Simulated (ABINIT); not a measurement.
## Zero-point renormalisation of the gap of LiF (Griceite) by perturbation theory

How far do phonons shift the band edges of LiF (Griceite), and how fast does the sum over wavevectors converge?

Main program and level: ABINIT 10.8.3; DFT LDA, scalar-relativistic, plane waves, PseudoDojo norm-conserving pseudopotentials.

### Step 1. The starting structure

Symmetry: Fm-3m, No. 225, cubic system. The conventional cell has a = 4.028 Å, b = 4.028 Å, c = 4.028 Å, α = 90.00°, β = 90.00°, γ = 90.00°. Nearest to Li lie 6 F at 2.01 Å. F has 6 Li at 2.01 Å nearest. Farther neighbours and most contacts between anions are not listed.

As a file:

```cif
data_structure
_symmetry_space_group_name_H-M 'Fm-3m'
_symmetry_Int_Tables_number 225
_cell_length_a 4.0280
_cell_length_b 4.0280
_cell_length_c 4.0280
_cell_angle_alpha 90.000
_cell_angle_beta 90.000
_cell_angle_gamma 90.000
_cell_volume 65.35
loop_
_atom_site_label
_atom_site_type_symbol
_atom_site_symmetry_multiplicity
_atom_site_Wyckoff_symbol
_atom_site_fract_x
_atom_site_fract_y
_atom_site_fract_z
_atom_site_occupancy
Li1 Li 4 a 0.00000 0.00000 0.00000 1
F1 F 4 b 0.00000 0.50000 0.00000 1
```

### Step 2. Ground state

The ground state, with its potential written out for the Sternheimer part of the self-energy.

File gs.abi:

```
# ground state
tolvrs 1.0d-16
prtden 1
prtwf 1

# basis, mesh and filling
ecut 42.0
ngkpt 8 8 8
nshiftk 1
shiftk 0.0 0.0 0.0
istwfk *1
occopt 1
nband 5
nstep 100
diemac 9.0
prtebands 0
prtgsr 0

# cell and atoms
acell 3*1.0 Angstrom
rprim 
    -2.014 0.0 2.014
    0.0 2.014 2.014
    -2.014 2.014 0.0
ntypat 2
znucl 3 9
natom 2
typat 1 2
xred 
    0.0 0.0 0.0
    0.5 0.5 0.5
pp_dirpath "./pseudo"
pseudos "Li.upf, F.upf"

prtpot 1
```

On the command line:

```sh
OMP_NUM_THREADS=1 mpirun -n 4 abinit gs.abi > gs.log
```

Numbers of over 12 decimals in the logs are rounded to 6 here.

Log:

```text
- input  file    -> gs.abi
- output file    -> gs.abo
- root for input  files -> gsi
- root for output files -> gso

 Symmetries : space group Fm -3 m (#225); Bravais cF (face-center cubic)
================================================================================
 Values of the parameters that define the memory need of the present run
     intxc =       0    ionmov =       0      iscf =       7    lmnmax =       5
     lnmax =       5     mgfft =      32  mpssoang =       3    mqgrid =    3001
[...]
0.04688    0.09375    0.04688    0.02344    0.01172
           xangst      0.0000000000E+00  0.0000000000E+00  0.0000000000E+00
[...]
xcart      0.0000000000E+00  0.0000000000E+00  0.0000000000E+00
                      -3.8059084176E+00  3.8059084176E+00  3.8059084176E+00
             xred      0.0000000000E+00  0.0000000000E+00  0.0000000000E+00
                       5.0000000000E-01  5.0000000000E-01  5.0000000000E-01
            znucl        3.00000    9.00000

================================================================================
[key lines of the parts left out:]
pressure_GPa:  -6.6560E+00
```

Wall time 6.5 s (4 MPI ranks of Intel Xeon at 2.80GHz (Skylake/Cascade Lake), shared host); peak memory 0.07 GiB; 24 s of CPU time.

Numbers from this step:

```
free energy     : -866.1490 eV
volume per atom : 8.169 Å³
pressure        : -6.656 GPa
```

At -6.7 GPa the cell is away from the equilibrium volume of this level: left free, it would shrink.

### Step 3. Linear response on the coarse mesh

Phonons and first-order potentials on the 4×4×4 mesh, with the field response for the long-range dipole terms.

File dfpt.abi:

```
ndtset 9

# common to the responses
getwfk_filepath "gso_WFK"
nqpt 1
kptopt 3
rfphon 1
rfatpol 1 2
rfdir 1 1 1
tolvrs 1.0d-08
prtpot 1
prtwf 0
prepgkk 0

# d/dk
qpt1 0.0 0.0 0.0
kptopt1 2
rfphon1 0
rfelfd1 2
iscf1 -3
tolvrs1 0.0
tolwfr1 1.0d-18
prtwf1 1
prtpot1 0

# zone centre: displacements and field
qpt2 0.0 0.0 0.0
kptopt2 2
rfelfd2 3
getddk2 1

# the other wavevectors
qpt3 0.25 0.0 0.0
qpt4 0.5 0.0 0.0
qpt5 0.25 0.25 0.0
qpt6 0.5 0.25 0.0
qpt7 -0.25 0.25 0.0
qpt8 0.5 0.5 0.0
qpt9 -0.25 0.5 0.25
getwfq_filepath3 "gso_WFK"
getwfq_filepath4 "gso_WFK"
getwfq_filepath5 "gso_WFK"
getwfq_filepath6 "gso_WFK"
getwfq_filepath7 "gso_WFK"
getwfq_filepath8 "gso_WFK"
getwfq_filepath9 "gso_WFK"

# basis, mesh and filling
ecut 42.0
ngkpt 8 8 8
nshiftk 1
shiftk 0.0 0.0 0.0
istwfk *1
occopt 1
nband 5
nstep 100
diemac 9.0
prtebands 0
prtgsr 0

# cell and atoms
acell 3*1.0 Angstrom
rprim 
    -2.014 0.0 2.014
    0.0 2.014 2.014
    -2.014 2.014 0.0
ntypat 2
znucl 3 9
natom 2
typat 1 2
xred 
    0.0 0.0 0.0
    0.5 0.5 0.5
pp_dirpath "./pseudo"
pseudos "Li.upf, F.upf"
```

On the command line:

```sh
OMP_NUM_THREADS=1 mpirun -n 4 abinit dfpt.abi > dfpt.log
```

Log:

```text
- input  file    -> dfpt.abi
- output file    -> dfpt.abo
- root for input  files -> dfpti
- root for output files -> dfpto

 DATASET    1 : space group Fm -3 m (#225); Bravais cF (face-center cubic)
================================================================================
 Values of the parameters that define the memory need for DATASET  1 (RF).
     intxc =       0      iscf =      -3    lmnmax =       5     lnmax =       5
     mgfft =      32  mpssoang =       3    mqgrid =    3001     natom =       2
[...]
[...]
                       outvars : Printing only first  50 k-points.
           xangst      0.0000000000E+00  0.0000000000E+00  0.0000000000E+00
[...]
xcart      0.0000000000E+00  0.0000000000E+00  0.0000000000E+00
                      -3.8059084176E+00  3.8059084176E+00  3.8059084176E+00
             xred      0.0000000000E+00  0.0000000000E+00  0.0000000000E+00
                       5.0000000000E-01  5.0000000000E-01  5.0000000000E-01
            znucl        3.00000    9.00000

================================================================================
```

Run time: 20 min. Hardware: 4 MPI ranks; peak memory 0.13 GiB; 72 min of CPU time.

ε∞:

```
2.09 0.00 0.00
0.00 2.09 0.00
0.00 0.00 2.09
```

The ε∞ is isotropic, 2.09.

### Step 4. Bands for the sum

The sum over wavevectors needs wavefunctions at k + q, with a few empty bands.

File nscf4_15.abi:

```
# bands on the mesh of the sum
iscf -2
getden_filepath "gso_DEN"
tolwfr 1.0d-16
nbdbuf 4
prtwf 1

# basis, mesh and filling
ecut 42.0
ngkpt 4 4 4
nshiftk 1
shiftk 0.0 0.0 0.0
istwfk *1
occopt 1
nband 19
nstep 100
diemac 9.0
prtebands 0
prtgsr 0

# cell and atoms
acell 3*1.0 Angstrom
rprim 
    -2.014 0.0 2.014
    0.0 2.014 2.014
    -2.014 2.014 0.0
ntypat 2
znucl 3 9
natom 2
typat 1 2
xred 
    0.0 0.0 0.0
    0.5 0.5 0.5
pp_dirpath "./pseudo"
pseudos "Li.upf, F.upf"
```

On the command line:

```sh
OMP_NUM_THREADS=1 mpirun -n 4 abinit nscf4_15.abi > nscf4_15.log
```

Log:

```text
- input  file    -> nscf4_15.abi
- output file    -> nscf4_15.abo
- root for input  files -> nscf4_15i
- root for output files -> nscf4_15o

 Symmetries : space group Fm -3 m (#225); Bravais cF (face-center cubic)
================================================================================
 Values of the parameters that define the memory need of the present run
     intxc =       0    ionmov =       0      iscf =      -2    lmnmax =       5
     lnmax =       5     mgfft =      32  mpssoang =       3    mqgrid =    3001
[...]
typat      1  2
              wtk        0.01563    0.12500    0.06250    0.09375    0.37500    0.18750
                         0.04688    0.09375
           xangst      0.0000000000E+00  0.0000000000E+00  0.0000000000E+00
[...]
xcart      0.0000000000E+00  0.0000000000E+00  0.0000000000E+00
                      -3.8059084176E+00  3.8059084176E+00  3.8059084176E+00
             xred      0.0000000000E+00  0.0000000000E+00  0.0000000000E+00
                       5.0000000000E-01  5.0000000000E-01  5.0000000000E-01
            znucl        3.00000    9.00000

================================================================================
```

It took 3.1 s on 4 MPI ranks; peak memory 0.07 GiB; 11 s of CPU time.

This step gave:

| Property | Result |
| --- | --- |
| gap on the mesh of this run | 8.864 eV |

### Step 5. Self-energy, k-mesh 4×4×4, fine mesh 4×4×4

The Fan–Migdal and Debye–Waller terms at the band edges. High empty bands enter by the Sternheimer equation, and the divergence of polar coupling at the zone centre is integrated analytically.

File eph_q4.abi:

```
# electron-phonon self-energy
optdriver 7
eph_task 4
getddb_filepath "merged_DDB"
getdvdb_filepath "merged_DVDB"
getwfk_filepath "nscf4_15o_WFK"
getpot_filepath "gso_POT"
ddb_ngqpt 4 4 4
eph_ngqpt_fine 4 4 4
eph_stern 1
eph_intmeth 1
zcut 0.01 eV
tmesh 0.0 100.0 9
gw_qprange 0
symsigma 1
eph_frohl_ntheta 12
nfreqsp 241
freqspmax 2.4 eV
prtphdos 0
mixprec 1
boxcutmin 1.1
tolwfr 1.0d-14

# basis, mesh and filling
ecut 42.0
ngkpt 4 4 4
nshiftk 1
shiftk 0.0 0.0 0.0
istwfk *1
occopt 1
nband 15
nstep 100
diemac 9.0
prtebands 0
prtgsr 0

# cell and atoms
acell 3*1.0 Angstrom
rprim 
    -2.014 0.0 2.014
    0.0 2.014 2.014
    -2.014 2.014 0.0
ntypat 2
znucl 3 9
natom 2
typat 1 2
xred 
    0.0 0.0 0.0
    0.5 0.5 0.5
pp_dirpath "./pseudo"
pseudos "Li.upf, F.upf"
```

File mrgddb.in:

```
merged_DDB
merged
8
dfpto_DS2_DDB
dfpto_DS3_DDB
dfpto_DS4_DDB
dfpto_DS5_DDB
dfpto_DS6_DDB
dfpto_DS7_DDB
dfpto_DS8_DDB
dfpto_DS9_DDB
```

File mrgdv.in:

```
merged_DVDB
merged
28
dfpto_DS2_POT1
dfpto_DS2_POT4
dfpto_DS3_POT1
dfpto_DS3_POT2
dfpto_DS3_POT4
dfpto_DS3_POT5
dfpto_DS4_POT1
dfpto_DS4_POT2
dfpto_DS4_POT4
dfpto_DS4_POT5
dfpto_DS5_POT1
dfpto_DS5_POT4
dfpto_DS6_POT1
dfpto_DS6_POT2
dfpto_DS6_POT3
dfpto_DS6_POT4
dfpto_DS6_POT5
dfpto_DS6_POT6
dfpto_DS7_POT1
dfpto_DS7_POT3
dfpto_DS7_POT4
dfpto_DS7_POT6
dfpto_DS8_POT1
dfpto_DS8_POT4
dfpto_DS9_POT1
dfpto_DS9_POT2
dfpto_DS9_POT4
dfpto_DS9_POT5
```

On the command line:

```sh
OMP_NUM_THREADS=1 mpirun -n 4 abinit eph_q4.abi > eph_q4.log
```

Log:

```text
- input  file    -> eph_q4.abi
- output file    -> eph_q4.abo
- root for input  files -> eph_q4i
- root for output files -> eph_q4o

 Symmetries : space group Fm -3 m (#225); Bravais cF (face-center cubic)
================================================================================
 Values of the parameters that define the memory need of the present run
     intxc =       0    ionmov =       0      iscf =       7    lmnmax =       5
     lnmax =       5     mgfft =      18  mpssoang =       3    mqgrid =    3001
[...]
tolwfr      1.00000000E-14
            tmesh      0.00000000E+00  1.00000000E+02  9.00000000E+00
            typat      1  2
           xangst      0.0000000000E+00  0.0000000000E+00  0.0000000000E+00
[...]
xcart      0.0000000000E+00  0.0000000000E+00  0.0000000000E+00
                      -3.8059084176E+00  3.8059084176E+00  3.8059084176E+00
             xred      0.0000000000E+00  0.0000000000E+00  0.0000000000E+00
                       5.0000000000E-01  5.0000000000E-01  5.0000000000E-01
             zcut      3.67493222E-04 Hartree
            znucl        3.00000    9.00000

================================================================================
```

It took 2.8 s on 4 MPI ranks; peak memory 0.08 GiB.

Bands 1 to 5 are filled; E_QP and Z are left blank where the level sits near a pole and the linearised equation fails. Self energy, by row:

| T (K) | k1 | k2 | k3 | band | E_KS (eV) | E_QP (eV) | E_QP - E_KS (eV) | Re Sigma(E_KS) (eV) | Im Sigma(E_KS) (eV) | Z | Fan-Migdal (eV) | Debye-Waller (eV) |
| --- | --- | --- | --- | --- | --- | --- | --- | --- | --- | --- | --- | --- |
| 0 | 0 | 0 | 0 | 3 | -1.365 | - | - | 1.016 | -0.013 | - | -7.718 | 8.734 |
| 0 | 0 | 0 | 0 | 4 | -1.365 | - | - | 1.016 | -0.013 | - | -7.718 | 8.734 |
| 0 | 0 | 0 | 0 | 5 | -1.365 | - | - | 1.016 | -0.013 | - | -7.718 | 8.734 |
| 0 | 0 | 0 | 0 | 6 | 7.499 | 6.693 | -0.806 | -0.853 | -0.001 | 0.945 | -2.725 | 1.872 |
| 300 | 0 | 0 | 0 | 3 | -1.365 | - | - | 1.116 | -0.027 | - | -17.67 | 18.79 |
| 300 | 0 | 0 | 0 | 4 | -1.365 | - | - | 1.116 | -0.027 | - | -17.67 | 18.79 |
| 300 | 0 | 0 | 0 | 5 | -1.365 | - | - | 1.116 | -0.027 | - | -17.67 | 18.79 |
| 300 | 0 | 0 | 0 | 6 | 7.499 | 6.624 | -0.876 | -0.96 | -0.001 | 0.912 | -4.175 | 3.215 |
| 600 | 0 | 0 | 0 | 3 | -1.365 | - | - | 1.475 | -0.08 | - | -33.77 | 35.24 |
| 600 | 0 | 0 | 0 | 4 | -1.365 | - | - | 1.475 | -0.08 | - | -33.77 | 35.24 |
| 600 | 0 | 0 | 0 | 5 | -1.365 | - | - | 1.475 | -0.08 | - | -33.77 | 35.24 |
| 600 | 0 | 0 | 0 | 6 | 7.499 | 6.502 | -0.997 | -1.167 | -0.002 | 0.854 | -6.934 | 5.767 |

Non-adiabatic Allen-Heine-Cardona theory, fixed cell. Shift of the fundamental gap, on the mass shell against temperature:

| temperature (K) | shift of the fundamental gap, on the mass shell (meV) |
| --- | --- |
| 0 | -1869 |
| 100 | -1879 |
| 200 | -1946 |
| 300 | -2076 |
| 400 | -2245 |
| 500 | -2437 |
| 600 | -2642 |
| 700 | -2855 |
| 800 | -3073 |

### Step 6. The electron–phonon self-energy, k-mesh 8×8×8, fine mesh 8×8×8

A denser mesh for the sum, with the potentials interpolated from the coarse one.

eph_q8.abi, as its differences from eph_q4.abi of step 5:

```diff
@@ -5,6 +5,6 @@
 getdvdb_filepath "merged_DVDB"
-getwfk_filepath "nscf4_15o_WFK"
+getwfk_filepath "nscf8_15o_WFK"
 getpot_filepath "gso_POT"
 ddb_ngqpt 4 4 4
-eph_ngqpt_fine 4 4 4
+eph_ngqpt_fine 8 8 8
 eph_stern 1
@@ -25,3 +25,3 @@
 ecut 42.0
-ngkpt 4 4 4
+ngkpt 8 8 8
 nshiftk 1
```

On the command line:

```sh
OMP_NUM_THREADS=1 mpirun -n 4 abinit eph_q8.abi > eph_q8.log
```

Log:

```text
- input  file    -> eph_q8.abi
- output file    -> eph_q8.abo
- root for input  files -> eph_q8i
- root for output files -> eph_q8o

 Symmetries : space group Fm -3 m (#225); Bravais cF (face-center cubic)
================================================================================
 Values of the parameters that define the memory need of the present run
     intxc =       0    ionmov =       0      iscf =       7    lmnmax =       5
     lnmax =       5     mgfft =      18  mpssoang =       3    mqgrid =    3001
[...]
tolwfr      1.00000000E-14
            tmesh      0.00000000E+00  1.00000000E+02  9.00000000E+00
            typat      1  2
           xangst      0.0000000000E+00  0.0000000000E+00  0.0000000000E+00
[...]
xcart      0.0000000000E+00  0.0000000000E+00  0.0000000000E+00
                      -3.8059084176E+00  3.8059084176E+00  3.8059084176E+00
             xred      0.0000000000E+00  0.0000000000E+00  0.0000000000E+00
                       5.0000000000E-01  5.0000000000E-01  5.0000000000E-01
             zcut      3.67493222E-04 Hartree
            znucl        3.00000    9.00000

================================================================================
```

Elapsed: 4.9 s, on 4 MPI ranks; peak memory 0.1 GiB; 19 s of CPU time.

Bands 1 to 5 are filled; E_QP and Z are left blank where the level sits near a pole and the linearised equation fails. Self energy, by row:

| T (K) | k1 | k2 | k3 | band | E_KS (eV) | E_QP (eV) | E_QP - E_KS (eV) | Re Sigma(E_KS) (eV) | Im Sigma(E_KS) (eV) | Z | Fan-Migdal (eV) | Debye-Waller (eV) |
| --- | --- | --- | --- | --- | --- | --- | --- | --- | --- | --- | --- | --- |
| 0 | 0 | 0 | 0 | 3 | -1.365 | - | - | 0.838 | -0.03 | - | -8.182 | 9.021 |
| 0 | 0 | 0 | 0 | 4 | -1.365 | - | - | 0.838 | -0.03 | - | -8.182 | 9.021 |
| 0 | 0 | 0 | 0 | 5 | -1.365 | - | - | 0.838 | -0.03 | - | -8.182 | 9.021 |
| 0 | 0 | 0 | 0 | 6 | 7.499 | 7.013 | -0.487 | -0.568 | -0.002 | 0.857 | -2.466 | 1.898 |
| 300 | 0 | 0 | 0 | 3 | -1.365 | - | - | 0.908 | -0.053 | - | -19.59 | 20.49 |
| 300 | 0 | 0 | 0 | 4 | -1.365 | - | - | 0.908 | -0.053 | - | -19.59 | 20.49 |
| 300 | 0 | 0 | 0 | 5 | -1.365 | - | - | 0.908 | -0.053 | - | -19.59 | 20.49 |
| 300 | 0 | 0 | 0 | 6 | 7.499 | 6.939 | -0.56 | -0.694 | -0.002 | 0.807 | -4.079 | 3.385 |
| 600 | 0 | 0 | 0 | 3 | -1.365 | - | - | 1.128 | -0.125 | - | -37.5 | 38.63 |
| 600 | 0 | 0 | 0 | 4 | -1.365 | - | - | 1.128 | -0.125 | - | -37.5 | 38.63 |
| 600 | 0 | 0 | 0 | 5 | -1.365 | - | - | 1.128 | -0.125 | - | -37.5 | 38.63 |
| 600 | 0 | 0 | 0 | 6 | 7.499 | 6.825 | -0.674 | -0.951 | -0.004 | 0.708 | -7.057 | 6.106 |

Non-adiabatic Allen-Heine-Cardona theory, fixed cell. Table of shift of the fundamental gap, on the mass shell by temperature:

| temperature (K) | shift of the fundamental gap, on the mass shell (meV) |
| --- | --- |
| 0 | -1406 |
| 100 | -1419 |
| 200 | -1486 |
| 300 | -1602 |
| 400 | -1748 |
| 500 | -1910 |
| 600 | -2079 |
| 700 | -2256 |
| 800 | -2435 |

On the mass shell the zero-point shift moves by +463 meV from the mesh before.

### Step 7. Self-energy, k-mesh 16×16×16, fine mesh 16×16×16

A denser mesh for the sum, with the potentials interpolated from the coarse one.

eph_q16.abi, as its differences from eph_q8.abi of step 6:

```diff
@@ -5,6 +5,6 @@
 getdvdb_filepath "merged_DVDB"
-getwfk_filepath "nscf8_15o_WFK"
+getwfk_filepath "nscf16_15o_WFK"
 getpot_filepath "gso_POT"
 ddb_ngqpt 4 4 4
-eph_ngqpt_fine 8 8 8
+eph_ngqpt_fine 16 16 16
 eph_stern 1
@@ -25,3 +25,3 @@
 ecut 42.0
-ngkpt 8 8 8
+ngkpt 16 16 16
 nshiftk 1
```

On the command line:

```sh
OMP_NUM_THREADS=1 mpirun -n 4 abinit eph_q16.abi > eph_q16.log
```

Log:

```text
- input  file    -> eph_q16.abi
- output file    -> eph_q16.abo
- root for input  files -> eph_q16i
- root for output files -> eph_q16o

 Symmetries : space group Fm -3 m (#225); Bravais cF (face-center cubic)
================================================================================
 Values of the parameters that define the memory need of the present run
     intxc =       0    ionmov =       0      iscf =       7    lmnmax =       5
     lnmax =       5     mgfft =      18  mpssoang =       3    mqgrid =    3001
[...]
tolwfr      1.00000000E-14
            tmesh      0.00000000E+00  1.00000000E+02  9.00000000E+00
            typat      1  2
           xangst      0.0000000000E+00  0.0000000000E+00  0.0000000000E+00
[...]
xcart      0.0000000000E+00  0.0000000000E+00  0.0000000000E+00
                      -3.8059084176E+00  3.8059084176E+00  3.8059084176E+00
             xred      0.0000000000E+00  0.0000000000E+00  0.0000000000E+00
                       5.0000000000E-01  5.0000000000E-01  5.0000000000E-01
             zcut      3.67493222E-04 Hartree
            znucl        3.00000    9.00000

================================================================================
```

The job ended after 49 s (4 MPI ranks; peak memory 0.14 GiB).

Bands 1 to 5 are filled; E_QP and Z are left blank where the level sits near a pole and the linearised equation fails. Self energy, by row:

| T (K) | k1 | k2 | k3 | band | E_KS (eV) | E_QP (eV) | E_QP - E_KS (eV) | Re Sigma(E_KS) (eV) | Im Sigma(E_KS) (eV) | Z | Fan-Migdal (eV) | Debye-Waller (eV) |
| --- | --- | --- | --- | --- | --- | --- | --- | --- | --- | --- | --- | --- |
| 0 | -0.0625 | 0.0625 | 0 | 5 | -1.363 | - | - | 0.774 | -0.038 | - | -8.339 | 9.113 |
| 0 | -0.0625 | 0.0625 | 0 | 6 | 7.801 | - | - | -0.418 | -0.026 | - | -2.555 | 2.137 |
| 300 | -0.0625 | 0.0625 | 0 | 5 | -1.363 | - | - | 0.853 | -0.111 | - | -20.58 | 21.43 |
| 300 | -0.0625 | 0.0625 | 0 | 6 | 7.801 | - | - | -0.567 | -0.043 | - | -4.687 | 4.12 |
| 600 | -0.0625 | 0.0625 | 0 | 5 | -1.363 | - | - | 1.129 | -0.402 | - | -39.37 | 40.5 |
| 600 | -0.0625 | 0.0625 | 0 | 6 | 7.801 | - | - | -0.895 | -0.084 | - | -8.427 | 7.532 |
| 0 | 0 | 0 | 0 | 3 | -1.365 | - | - | 0.797 | -0.042 | - | -8.301 | 9.097 |
| 0 | 0 | 0 | 0 | 4 | -1.365 | - | - | 0.797 | -0.042 | - | -8.301 | 9.097 |
| 0 | 0 | 0 | 0 | 5 | -1.365 | - | - | 0.797 | -0.042 | - | -8.301 | 9.097 |
| 0 | 0 | 0 | 0 | 6 | 7.499 | 7.198 | -0.301 | -0.477 | -0.006 | 0.631 | -2.383 | 1.906 |
| 300 | 0 | 0 | 0 | 3 | -1.365 | - | - | 0.887 | -0.114 | - | -20.51 | 21.39 |
| 300 | 0 | 0 | 0 | 4 | -1.365 | - | - | 0.887 | -0.114 | - | -20.51 | 21.39 |
| 300 | 0 | 0 | 0 | 5 | -1.365 | - | - | 0.887 | -0.114 | - | -20.51 | 21.39 |
| 300 | 0 | 0 | 0 | 6 | 7.499 | - | - | -0.631 | -0.011 | - | -4.113 | 3.482 |
| 600 | 0 | 0 | 0 | 3 | -1.365 | - | - | 1.198 | -0.386 | - | -39.23 | 40.43 |
| 600 | 0 | 0 | 0 | 4 | -1.365 | - | - | 1.198 | -0.386 | - | -39.23 | 40.43 |
| 600 | 0 | 0 | 0 | 5 | -1.365 | - | - | 1.198 | -0.386 | - | -39.23 | 40.43 |
| 600 | 0 | 0 | 0 | 6 | 7.499 | - | - | -0.993 | -0.032 | - | -7.293 | 6.3 |

Non-adiabatic Allen-Heine-Cardona theory, fixed cell. The shift of the fundamental gap, on the mass shell by temperature:

| temperature (K) | shift of the fundamental gap, on the mass shell (meV) |
| --- | --- |
| 0 | -1251 |
| 100 | -1263 |
| 200 | -1338 |
| 300 | -1484 |
| 400 | -1674 |
| 500 | -1891 |
| 600 | -2122 |
| 700 | -2364 |
| 800 | -2611 |

On the mass shell the zero-point shift moves by +155 meV from the mesh before. The band edge has moved to another point of the mesh, so part of the change comes from another state.

(Continued in part 2 of 3.)

[Launcher and loader lines and one remark on files are left out of these logs.]

[Logs are printed without paths, hosts, clocks, repeated set-up lines and the standing remarks that a program may print on its own settings, such as how far it seeks lower states.]

[Hosts, paths, dates, database ids (printed as entryN), source tags and the programs' standing remarks are cut or masked in the printed files.]
